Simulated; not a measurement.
# Charge state −1 of Te_Cl in ZnCl2 (I-42d)

Wanted: the geometry of Te_Cl at charge −1 in ZnCl2 (I-42d), and the states that it brings. We take a cell of 72 host atoms with 1 Cl taken out and 1 Te put in.

Calculated with an electronic-structure code; plane-wave PAW DFT, PBEsol; relaxation and single points of a defect supercell at fixed charge in a uniform background.

**1. Set-up**

The cell holds 72 atoms: 24 Zn, 47 Cl and 1 Te. Its edges and angles: a = 12.697 Å, b = 12.697 Å, c = 19.045 Å, α = 127.7°, β = 127.7°, γ = 77.2°. It derives from ZnCl2 (space group I-42d). Nearest the centre at fractional (0.188, 0.448, 0.341): Te11 at 0.00 Å, Zn26 at 2.27 Å, Zn25 at 2.27 Å, Cl27 at 3.65 Å, Cl63 at 3.65 Å, Cl42 at 3.65 Å, Cl30 at 3.65 Å, Cl28 at 3.79 Å. The cell carries charge −1.

Screening for the image-charge correction: ε∞ = (2.95, 2.95, 3.06), ε0 = (4.67, 4.67, 6.19), computed on the host (DFPT, PBEsol).

The cell's shortest repeat is 12.7 Å.

**2. Relaxation, PBEsol**

Each atom starts 0.05 Å or so off its site in a random direction. Forces are taken at one point at (¼, ¼, ¼). The cell holds 1 electron more than the neutral one, with a uniform background that keeps it neutral on the whole.

qm1.relax/input.yaml reads:

```yaml
crystal:
  lattice:
    - [-5.59994507, 5.59994507, 9.92403999]
    - [5.59994507, -5.59994507, 9.92403999]
    - [8.3999176, 8.3999176, -14.88605998]
  atoms:
    - { symbol: Zn, position: [0.375, 0.125, 0.16666667] }
    - { symbol: Zn, position: [0.0, 0.0, 0.0] }
    - { symbol: Cl, position: [0.05164245, 0.0625, 0.1594283] }
    - { symbol: Cl, position: [0.4375, 0.17664245, 0.32609497] }
    - { symbol: Cl, position: [0.1875, 0.44835755, 0.00723837] }
    - { symbol: Cl, position: [0.32335755, 0.3125, 0.17390503] }
    - { symbol: Zn, position: [0.375, 0.125, 0.5] }
    - { symbol: Zn, position: [0.0, 0.0, 0.33333333] }
    - { symbol: Cl, position: [0.05164245, 0.0625, 0.49276163] }
    - { symbol: Cl, position: [0.4375, 0.17664245, 0.6594283] }
    - { symbol: Te, position: [0.1875, 0.44835755, 0.3405717] }
    - { symbol: Cl, position: [0.32335755, 0.3125, 0.50723837] }
    - { symbol: Zn, position: [0.375, 0.125, 0.83333333] }
    - { symbol: Zn, position: [0.0, 0.0, 0.66666667] }
    - { symbol: Cl, position: [0.05164245, 0.0625, 0.82609497] }
    - { symbol: Cl, position: [0.4375, 0.17664245, 0.99276163] }
    - { symbol: Cl, position: [0.1875, 0.44835755, 0.67390503] }
    - { symbol: Cl, position: [0.32335755, 0.3125, 0.8405717] }
    - { symbol: Zn, position: [0.375, 0.625, 0.16666667] }
    - { symbol: Zn, position: [0.0, 0.5, 0.0] }
    - { symbol: Cl, position: [0.05164245, 0.5625, 0.1594283] }
    - { symbol: Cl, position: [0.4375, 0.67664245, 0.32609497] }
    - { symbol: Cl, position: [0.1875, 0.94835755, 0.00723837] }
    - { symbol: Cl, position: [0.32335755, 0.8125, 0.17390503] }
    - { symbol: Zn, position: [0.375, 0.625, 0.5] }
    - { symbol: Zn, position: [0.0, 0.5, 0.33333333] }
    - { symbol: Cl, position: [0.05164245, 0.5625, 0.49276163] }
    - { symbol: Cl, position: [0.4375, 0.67664245, 0.6594283] }
    - { symbol: Cl, position: [0.1875, 0.94835755, 0.3405717] }
    - { symbol: Cl, position: [0.32335755, 0.8125, 0.50723837] }
    - { symbol: Zn, position: [0.375, 0.625, 0.83333333] }
    - { symbol: Zn, position: [0.0, 0.5, 0.66666667] }
    - { symbol: Cl, position: [0.05164245, 0.5625, 0.82609497] }
    - { symbol: Cl, position: [0.4375, 0.67664245, 0.99276163] }
    - { symbol: Cl, position: [0.1875, 0.94835755, 0.67390503] }
    - { symbol: Cl, position: [0.32335755, 0.8125, 0.8405717] }
    - { symbol: Zn, position: [0.875, 0.125, 0.16666667] }
    - { symbol: Zn, position: [0.5, 0.0, 0.0] }
    - { symbol: Cl, position: [0.55164245, 0.0625, 0.1594283] }
    - { symbol: Cl, position: [0.9375, 0.17664245, 0.32609497] }
    - { symbol: Cl, position: [0.6875, 0.44835755, 0.00723837] }
    - { symbol: Cl, position: [0.82335755, 0.3125, 0.17390503] }
    - { symbol: Zn, position: [0.875, 0.125, 0.5] }
    - { symbol: Zn, position: [0.5, 0.0, 0.33333333] }
    - { symbol: Cl, position: [0.55164245, 0.0625, 0.49276163] }
    - { symbol: Cl, position: [0.9375, 0.17664245, 0.6594283] }
    - { symbol: Cl, position: [0.6875, 0.44835755, 0.3405717] }
    - { symbol: Cl, position: [0.82335755, 0.3125, 0.50723837] }
    - { symbol: Zn, position: [0.875, 0.125, 0.83333333] }
    - { symbol: Zn, position: [0.5, 0.0, 0.66666667] }
    - { symbol: Cl, position: [0.55164245, 0.0625, 0.82609497] }
    - { symbol: Cl, position: [0.9375, 0.17664245, 0.99276163] }
    - { symbol: Cl, position: [0.6875, 0.44835755, 0.67390503] }
    - { symbol: Cl, position: [0.82335755, 0.3125, 0.8405717] }
    - { symbol: Zn, position: [0.875, 0.625, 0.16666667] }
    - { symbol: Zn, position: [0.5, 0.5, 0.0] }
    - { symbol: Cl, position: [0.55164245, 0.5625, 0.1594283] }
    - { symbol: Cl, position: [0.9375, 0.67664245, 0.32609497] }
    - { symbol: Cl, position: [0.6875, 0.94835755, 0.00723837] }
    - { symbol: Cl, position: [0.82335755, 0.8125, 0.17390503] }
    - { symbol: Zn, position: [0.875, 0.625, 0.5] }
    - { symbol: Zn, position: [0.5, 0.5, 0.33333333] }
    - { symbol: Cl, position: [0.55164245, 0.5625, 0.49276163] }
    - { symbol: Cl, position: [0.9375, 0.67664245, 0.6594283] }
    - { symbol: Cl, position: [0.6875, 0.94835755, 0.3405717] }
    - { symbol: Cl, position: [0.82335755, 0.8125, 0.50723837] }
    - { symbol: Zn, position: [0.875, 0.625, 0.83333333] }
    - { symbol: Zn, position: [0.5, 0.5, 0.66666667] }
    - { symbol: Cl, position: [0.55164245, 0.5625, 0.82609497] }
    - { symbol: Cl, position: [0.9375, 0.67664245, 0.99276163] }
    - { symbol: Cl, position: [0.6875, 0.94835755, 0.67390503] }
    - { symbol: Cl, position: [0.82335755, 0.8125, 0.8405717] }
  host:
    repeats: [2, 2, 3]
    atoms:
      - { symbol: Zn, position: [0.75, 0.25, 0.5] }
      - { symbol: Zn, position: [0.0, 0.0, 0.0] }
      - { symbol: Cl, position: [0.1032849, 0.125, 0.4782849] }
      - { symbol: Cl, position: [0.875, 0.3532849, 0.9782849] }
      - { symbol: Cl, position: [0.375, 0.8967151, 0.0217151] }
      - { symbol: Cl, position: [0.6467151, 0.625, 0.5217151] }
total_charge: -1
basis:
  ecutwfc: 420
  xc_grid: 2
hamiltonian:
  xc: pbesol
kpoints:
  mp_grid: { grid: [1, 1, 1], shift: [0.25, 0.25, 0.25] }
scf:
  occupations: { method: fixed }
  max_iter: 100
output:
  forces: true
  charged_corrections:
    epsilon: [2.95, 2.95, 3.06]
    static_epsilon: [4.67, 4.67, 6.19]
    defect_position: [0.1875, 0.446186, 0.339124]
relax:
  f_tol: 0.03
  max_steps: 80
  random_displacement: { amplitude: 0.05, seed: 3609 }
checkpoint:
  write: "../qm1.relax.run"
  compress: false
  write_wavefunctions: true
  write_every: 100000
```

Launch:

```console
dft run input.yaml --threads 4 --pin off --max-ram 6594MiB --backend cpu --events-out ev --progress --plain --runs-dir out
```

Numbers of over 12 decimals in the logs are rounded to 6 here.

Output:

```text
[... repeated set-up lines and file paths are left out, and long positions are rounded to six places ...]
Engine: dft, aarch64-unknown-linux-gnu
Pseudopotentials: kind: paw
Pseudopotential: Zn, paw, valence charge 12, recommended cutoff 420 eV (normal), Zn.paw
Pseudopotential: Cl, paw, valence charge 7, recommended cutoff 420 eV (normal), Cl.paw
Pseudopotential: Te, paw, valence charge 16, recommended cutoff 420 eV (normal), Te.paw
Functional definition: PBEsol
  exchange = pbesol_x
  correlation = pbesol_c
Crystal: 72 atoms, lattice volume = 1867.271 Å³
Basis set: ecut = 420 eV, 36509 PW (Γ), exchange–correlation on 180×180×256 points (8 copies of the dense FFT grid, shifted against one another)
Bands: 389, of which v1, the nominal top of the filled ones, is band 317 counted from 1 (316 counted from 0)
Symmetry: 1 space group operations
k-points: 1
Non-local potential: Zn, projectors of the file, l = 0: 2, l = 1: 2, l = 2: 3, l = 3: 1
Non-local potential: Cl, projectors of the file, l = 0: 2, l = 1: 2, l = 2: 2
Non-local potential: Te, projectors of the file, l = 0: 2, l = 1: 2, l = 2: 2, l = 3: 2
PAW form: soft (Blöchl's): semilocal exchange-correlation on the pseudo side does not see the compensation charge
PAW frozen core: Zn, regenerated for the run's functional, and the local potential with it (the file was generated under x = pbe(κ = 0.804, μ = 0.219515), c = pbe(β = 0.066725))
PAW frozen core: Cl, regenerated for the run's functional, and the local potential with it (the file was generated under x = pbe(κ = 0.804, μ = 0.219515), c = pbe(β = 0.066725))
PAW frozen core: Te, regenerated for the run's functional, and the local potential with it (the file was generated under x = pbe(κ = 0.804, μ = 0.219515), c = pbe(β = 0.066725))
PAW one-centre angular grid: Zn, 590 points (default); XC on 64 Gauss nodes
PAW one-centre angular grid: Cl, 110 points (default); XC on 64 Gauss nodes
PAW one-centre angular grid: Te, 590 points (default); XC on 64 Gauss nodes
Initial density: superposition of atomic densities (neutral atoms scaled as one to the charged cell's electrons: chi_scale 0, normalization atom), corrected by the library's trained network
Initial wavefunctions: pseudopotential atomic-orbital guess
Functional: x = pbesol(κ = 0.804, μ = 0.123457), c = pbesol(β = 0.046)
SCF iter   1: F=—  HF=-135574.634814 eV  |F-HF|=—  |Δ(HF+E_count)|=         —  Δρ=8.40e-3  dr2=1.44e0  ethr=1.77e-3  ⟨swp⟩=5.0  Hψ=1275  notcnv=0  defer=68
preconditioner: auto → Resta (q_TF=auto, 2.279 Å⁻¹)  ε∞=4.3  [insulator: Δε(μ)=2.252 eV  Ē_g=11.767 eV  n_scr=374 (ndim 8)  ℏωp=21.5 eV  f_vac=0.143  ε∞_Penn≈4.3]
SCF iter   2: F=—  HF=-135574.236141 eV  |F-HF|=—  |Δ(HF+E_count)|=   3.99e-1  Δρ=2.13e-3  dr2=2.62e-1  ethr=2.27e-4  ⟨swp⟩=2.0  Hψ=689  notcnv=0  defer=70
SCF iter   3: F=—  HF=-135574.150942 eV  |F-HF|=—  |Δ(HF+E_count)|=   8.52e-2  Δρ=1.82e-3  dr2=9.84e-2  ethr=4.13e-5  ⟨swp⟩=2.0  Hψ=690  notcnv=0  defer=70
SCF iter   4: F=—  HF=-135574.121977 eV  |F-HF|=—  |Δ(HF+E_count)|=   2.90e-2  Δρ=6.38e-4  dr2=1.27e-2  ethr=1.55e-5  ⟨swp⟩=3.0  Hψ=639  notcnv=0  defer=70
SCF iter   5: F=—  HF=-135574.123688 eV  |F-HF|=—  |Δ(HF+E_count)|=   1.71e-3  Δρ=1.91e-4  dr2=8.27e-4  ethr=2.00e-6  ⟨swp⟩=2.0  Hψ=740  notcnv=0  defer=70
SCF iter   6: F=—  HF=-135574.124158 eV  |F-HF|=—  |Δ(HF+E_count)|=   4.70e-4  Δρ=2.14e-4  dr2=4.91e-4  ethr=1.30e-7  ⟨swp⟩=2.0  Hψ=638  notcnv=0  defer=70
SCF iter   7: F=—  HF=-135574.123898 eV  |F-HF|=—  |Δ(HF+E_count)|=   2.60e-4  Δρ=4.25e-5  dr2=3.50e-5  ethr=7.74e-8  ⟨swp⟩=2.0  Hψ=586  notcnv=0  defer=70
SCF iter   8: F=-135574.123919 eV  HF=-135574.123920 eV  |F-HF|=1.05e-6  |Δ(HF+E_count)|=   2.21e-5  Δρ=1.37e-5  dr2=4.08e-6  ethr=3.55e-9  ⟨swp⟩=5.0  Hψ=1293  notcnv=0
SCF 1 converged in 8 iterations: F = -135574.123919 eV  dr2 = 4.08e-6
  greatest PAW one-centre occupation: 0.999 electrons in one spin orbital (limit 2), on the Te atom at site 10 (counted from 0), in its partial waves of l = 2
relax step   1: F+E_penalty+E_count = -135574.12391910 eV  Δ(F+E_penalty+E_count) = +0.000e0 eV  max|allowed force component| = 4.160e0 eV/Å  Δτ_max = 0.0000 Å  (8 SCF iters, dr2 threshold 2.25e-5 eV, accepted)
[... the SCF cycles and remarks between the steps are left out from here to the last step ...]
relax step   2: F+E_penalty+E_count = -135575.23157357 eV  Δ(F+E_penalty+E_count) = -1.108e0 eV  max|allowed force component| = 1.343e0 eV/Å  Δτ_max = 0.1947 Å  (6 SCF iters, dr2 threshold 1.00e-4 eV, accepted)
relax step   3: F+E_penalty+E_count = -135575.79845276 eV  Δ(F+E_penalty+E_count) = -5.669e-1 eV  max|allowed force component| = 3.791e-1 eV/Å  Δτ_max = 0.1977 Å  (6 SCF iters, dr2 threshold 1.00e-4 eV, accepted)
relax step   4: F+E_penalty+E_count = -135575.90653990 eV  Δ(F+E_penalty+E_count) = -1.081e-1 eV  max|allowed force component| = 1.237e-1 eV/Å  Δτ_max = 0.0988 Å  (7 SCF iters, dr2 threshold 1.14e-5 eV, accepted)
relax step   5: F+E_penalty+E_count = -135575.94773357 eV  Δ(F+E_penalty+E_count) = -4.119e-2 eV  max|allowed force component| = 1.116e-1 eV/Å  Δτ_max = 0.1766 Å  (8 SCF iters, dr2 threshold 1.22e-6 eV, accepted)
relax step   6: F+E_penalty+E_count = -135575.95935849 eV  Δ(F+E_penalty+E_count) = -1.162e-2 eV  max|allowed force component| = 1.208e-1 eV/Å  Δτ_max = 0.0954 Å  (8 SCF iters, dr2 threshold 1.33e-6 eV, accepted)
relax step   7: F+E_penalty+E_count = -135575.96844580 eV  Δ(F+E_penalty+E_count) = -9.087e-3 eV  max|allowed force component| = 2.693e-2 eV/Å  Δτ_max = 0.0283 Å  (5 SCF iters, dr2 threshold 1.19e-5 eV, accepted)
iter 1 solved again at ethr=1.51e-9 eV; its pass at ethr=3.10e-3 eV (dr2=9.60e-6 eV) is discarded
SCF iter   1: F=—  HF=-135575.968449 eV  |F-HF|=—  |Δ(HF+E_count)|=         —  Δρ=1.72e-5  dr2=9.59e-6  ethr=1.51e-9  ⟨swp⟩=1.0  Hψ=978  notcnv=0  defer=68
SCF iter   2: F=—  HF=-135575.968448 eV  |F-HF|=—  |Δ(HF+E_count)|=   3.36e-7  Δρ=1.03e-5  dr2=4.49e-6  ethr=1.51e-9  ⟨swp⟩=2.0  Hψ=580  notcnv=0  defer=68
SCF iter   3: F=—  HF=-135575.968449 eV  |F-HF|=—  |Δ(HF+E_count)|=   5.88e-7  Δρ=6.71e-6  dr2=2.06e-6  ethr=7.08e-10  ⟨swp⟩=2.0  Hψ=446  notcnv=0  defer=68
SCF iter   4: F=-135575.968450 eV  HF=-135575.968450 eV  |F-HF|=4.04e-8  |Δ(HF+E_count)|=   8.09e-7  Δρ=1.13e-6  dr2=3.82e-8  ethr=1.58e-11  ⟨swp⟩=3.0  Hψ=1588  notcnv=0
SCF 8 converged in 4 iterations: F = -135575.968450 eV  dr2 = 3.82e-8
relax step   8: F+E_penalty+E_count = -135575.96844990 eV  Δ(F+E_penalty+E_count) = -4.093e-6 eV  max|allowed force component| = 2.706e-2 eV/Å  Δτ_max = 0.0000 Å  (4 SCF iters, accepted)
NSCF: frozen V_eff on 1 k-points
the band table was solved once a step of the walk had ended and its energy, with any forces and stress, was formed, with the checks that follow a solve (1636 applications of the Hamiltonian). They found nothing against the state; [...]
SCF converged after 4 iterations
Free energy (F): -135575.968450 eV
Harris-Foulkes:  -135575.968450 eV  (|F-HF|=4.04e-8)
Internal energy: -135575.968450 eV  (E = F + TS)
E sigma→0 (E₀):  -135575.968450 eV
Fermi energy:    3.850156 eV
--- Per-component energies (eV) ---
  E_band       = -2452.119864
  E_kinetic    = 10876.215284
  E_local      = -70695.274376  (includes V_loc(G=0)·N_el)
  E_nonlocal   = 15900.115792
  E_hartree    = 29182.650619
  E_xc         = -8329.807815
  E_vxc        = -7028.927285  (∫ρ·V_xc dr)
  E_paw        = -77796.298085  (= ΣΔE_a)
  E_vpaw       = -9869.546751  (= ΣTr[D̂ρ^β])
  E_aug_tail   = -0.004606  (compensation charges beyond the density's cutoff)
  E_ewald      = -34736.762905
  E_core_change = 23.197642  (= ΣΔE_core)
  E_smearing   = -0.000000  (= −TS)
  E_closure    = 0.000000  (closes the sum)
  E_deformation_potential = -8.811100  (in the stress; not in F)
  Σ components = -135575.968450   (vs F -135575.968450, Δ=0.00e0)
--- Forces (eV/Å), atoms counted from 1 ---
  atom   1  Zn    -0.00379302     0.00772651     0.01248883
  atom   2  Zn     0.00777510    -0.00172850    -0.00100261
  [... 3 atoms left out ...]
  atom   6  Cl     0.00378100    -0.00752766    -0.00249654
  [... 4 atoms left out ...]
  atom  11  Te    -0.02216731     0.00286063     0.00465316
  [... 13 atoms left out ...]
  atom  25  Zn     0.00469819     0.00604250     0.00818467
  atom  26  Zn     0.00890126    -0.00324641    -0.01750318
  atom  27  Cl    -0.00868174     0.00290794     0.00930746
  atom  28  Cl     0.00189994    -0.01310768     0.00815256
  [... 1 atom left out ...]
  atom  30  Cl    -0.01379960    -0.00603719    -0.01130855
  [... 11 atoms left out ...]
  atom  42  Cl     0.00808301    -0.00552104     0.01393948
  [... 15 atoms left out ...]
  atom  58  Cl     0.00421251     0.01057166    -0.00564673
  [... 4 atoms left out ...]
  atom  63  Cl     0.02705943     0.01052028    -0.01504358
  [... 9 atoms left out ...]
  max |Σ_I F_I| component: 4.43e-5 eV/Å
--- Charged-cell corrections in eV (Makov–Payne, q = -1.000 e, ε = [4.670, 4.670, 6.190]) ---
  F (periodic)     = -135575.968450  (uncorrected; the corrections below are reported, never added to it)
  E_corr1          = +0.325132  (monopole, q²α_M/2ε̄L, of the cell on which ε is isotropic)
  F Makov-Payne    = -135575.643318  (F + E_corr1; no measured alignment; for a localised charge, not one spread in a band: unchecked)
  no potential alignment in this run, which stands beside a crystal: run the host's input off dft write-host-input, and read the two finished runs by dft place-levels (neither reads a slab, a wire or a sheet, whose cell leaves a vacuum)
--- Band table (eV) ---
  k-point 0: bands = ["-31.2954", "-31.2742", "-31.1454", "-31.1257", [... 381 left out ...] "9.8770", "9.8885", "9.9674", "9.9952"]
--- Relaxed structure (8 steps of the walk, 8 accepted, 0 SCFs on fresh bases) ---
  F+E_penalty+E_count = -135575.96844990 eV   max|allowed force component| = 2.706e-2 eV/Å
  atoms:
    - { symbol: Zn, position: [0.378589, 0.129946, 0.170444] }
    - { symbol: Zn, position: [-0.002762, 0.000926, -0.000153] }
    [... 3 atoms left out ...]
    - { symbol: Cl, position: [0.341745, 0.313335, 0.172454] }
    [... 4 atoms left out ...]
    - { symbol: Te, position: [0.187794, 0.400308, 0.308110] }
    [... 13 atoms left out ...]
    - { symbol: Zn, position: [0.368893, 0.609558, 0.489481] }
    - { symbol: Zn, position: [0.005539, 0.488426, 0.325827] }
    - { symbol: Cl, position: [0.052649, 0.569404, 0.493223] }
    - { symbol: Cl, position: [0.454062, 0.684802, 0.666314] }
    [... 1 atom left out ...]
    - { symbol: Cl, position: [0.326445, 0.815087, 0.513088] }
    [... 11 atoms left out ...]
    - { symbol: Cl, position: [0.801707, 0.310477, 0.173728] }
    [... 15 atoms left out ...]
    - { symbol: Cl, position: [0.919723, 0.668338, 0.318989] }
    [... 4 atoms left out ...]
    - { symbol: Cl, position: [0.572971, 0.586161, 0.507498] }
    [... 9 atoms left out ...]
```

Elapsed: 5.2 min, on 4 threads of Arm Neoverse V2, shared host; peak memory 4.1 GiB; 20 min of CPU time.

Step by step:

| step | energy less that of the first step (eV) | largest force component (eV/Å) |
| --- | --- | --- |
| 1 | 0.0000 | 4.1597 |
| 2 | -1.1077 | 1.3433 |
| 3 | -1.6745 | 0.3791 |
| 4 | -1.7826 | 0.1237 |
| 5 | -1.8238 | 0.1116 |
| 6 | -1.8354 | 0.1208 |
| 7 | -1.8445 | 0.0269 |
| 8 | -1.8445 | 0.0271 |

The atoms that moved most (Å, from the sites as typed, ahead of the random displacement, the mean shift of all atoms taken out):

| atom | dx | dy | dz | length |
| --- | --- | --- | --- | --- |
| Te11 | -0.536 | -0.005 | 0.002 | 0.536 |
| Cl42 | 0.116 | -0.114 | -0.239 | 0.289 |
| Cl63 | 0.144 | 0.108 | 0.220 | 0.284 |
| Cl3 | -0.125 | -0.088 | -0.213 | 0.262 |
| Cl6 | -0.103 | 0.083 | 0.205 | 0.245 |
| Cl58 | 0.001 | -0.115 | -0.160 | 0.197 |
| Cl28 | 0.018 | 0.102 | 0.136 | 0.171 |
| Zn26 | -0.152 | 0.030 | 0.045 | 0.161 |

The largest force component ends at 0.0271 eV/Å, within the tolerance of 0.03 eV/Å. The energy fell by 1.84 eV, counted from the randomly displaced start.

Neighbours of Te11 at the end:

| atom | distance (Å) |
| --- | --- |
| Zn26 | 2.463 |
| Zn25 | 2.464 |
| Cl6 | 3.666 |
| Cl3 | 3.690 |
| Cl52 | 3.759 |
| Cl4 | 3.795 |
| Cl21 | 3.891 |
| Cl12 | 3.892 |
| Cl63 | 3.922 |
| Cl42 | 3.933 |

[end of part 1 of 2]

[Logs are printed without paths, hosts, clocks, repeated set-up lines and the standing remarks that a program may print on its own settings, such as how far it seeks lower states.]

[Hosts, paths, dates, database ids (printed as entryN), source tags and the programs' standing remarks are cut or masked in the printed files.]

[A defect's name tells the site on which it was built; relaxed atoms can leave that site.]

[For some hosts the program warned that the k-mesh of the response run may be too coarse for force constants and the static dielectric constant; such warnings are not shown here.]
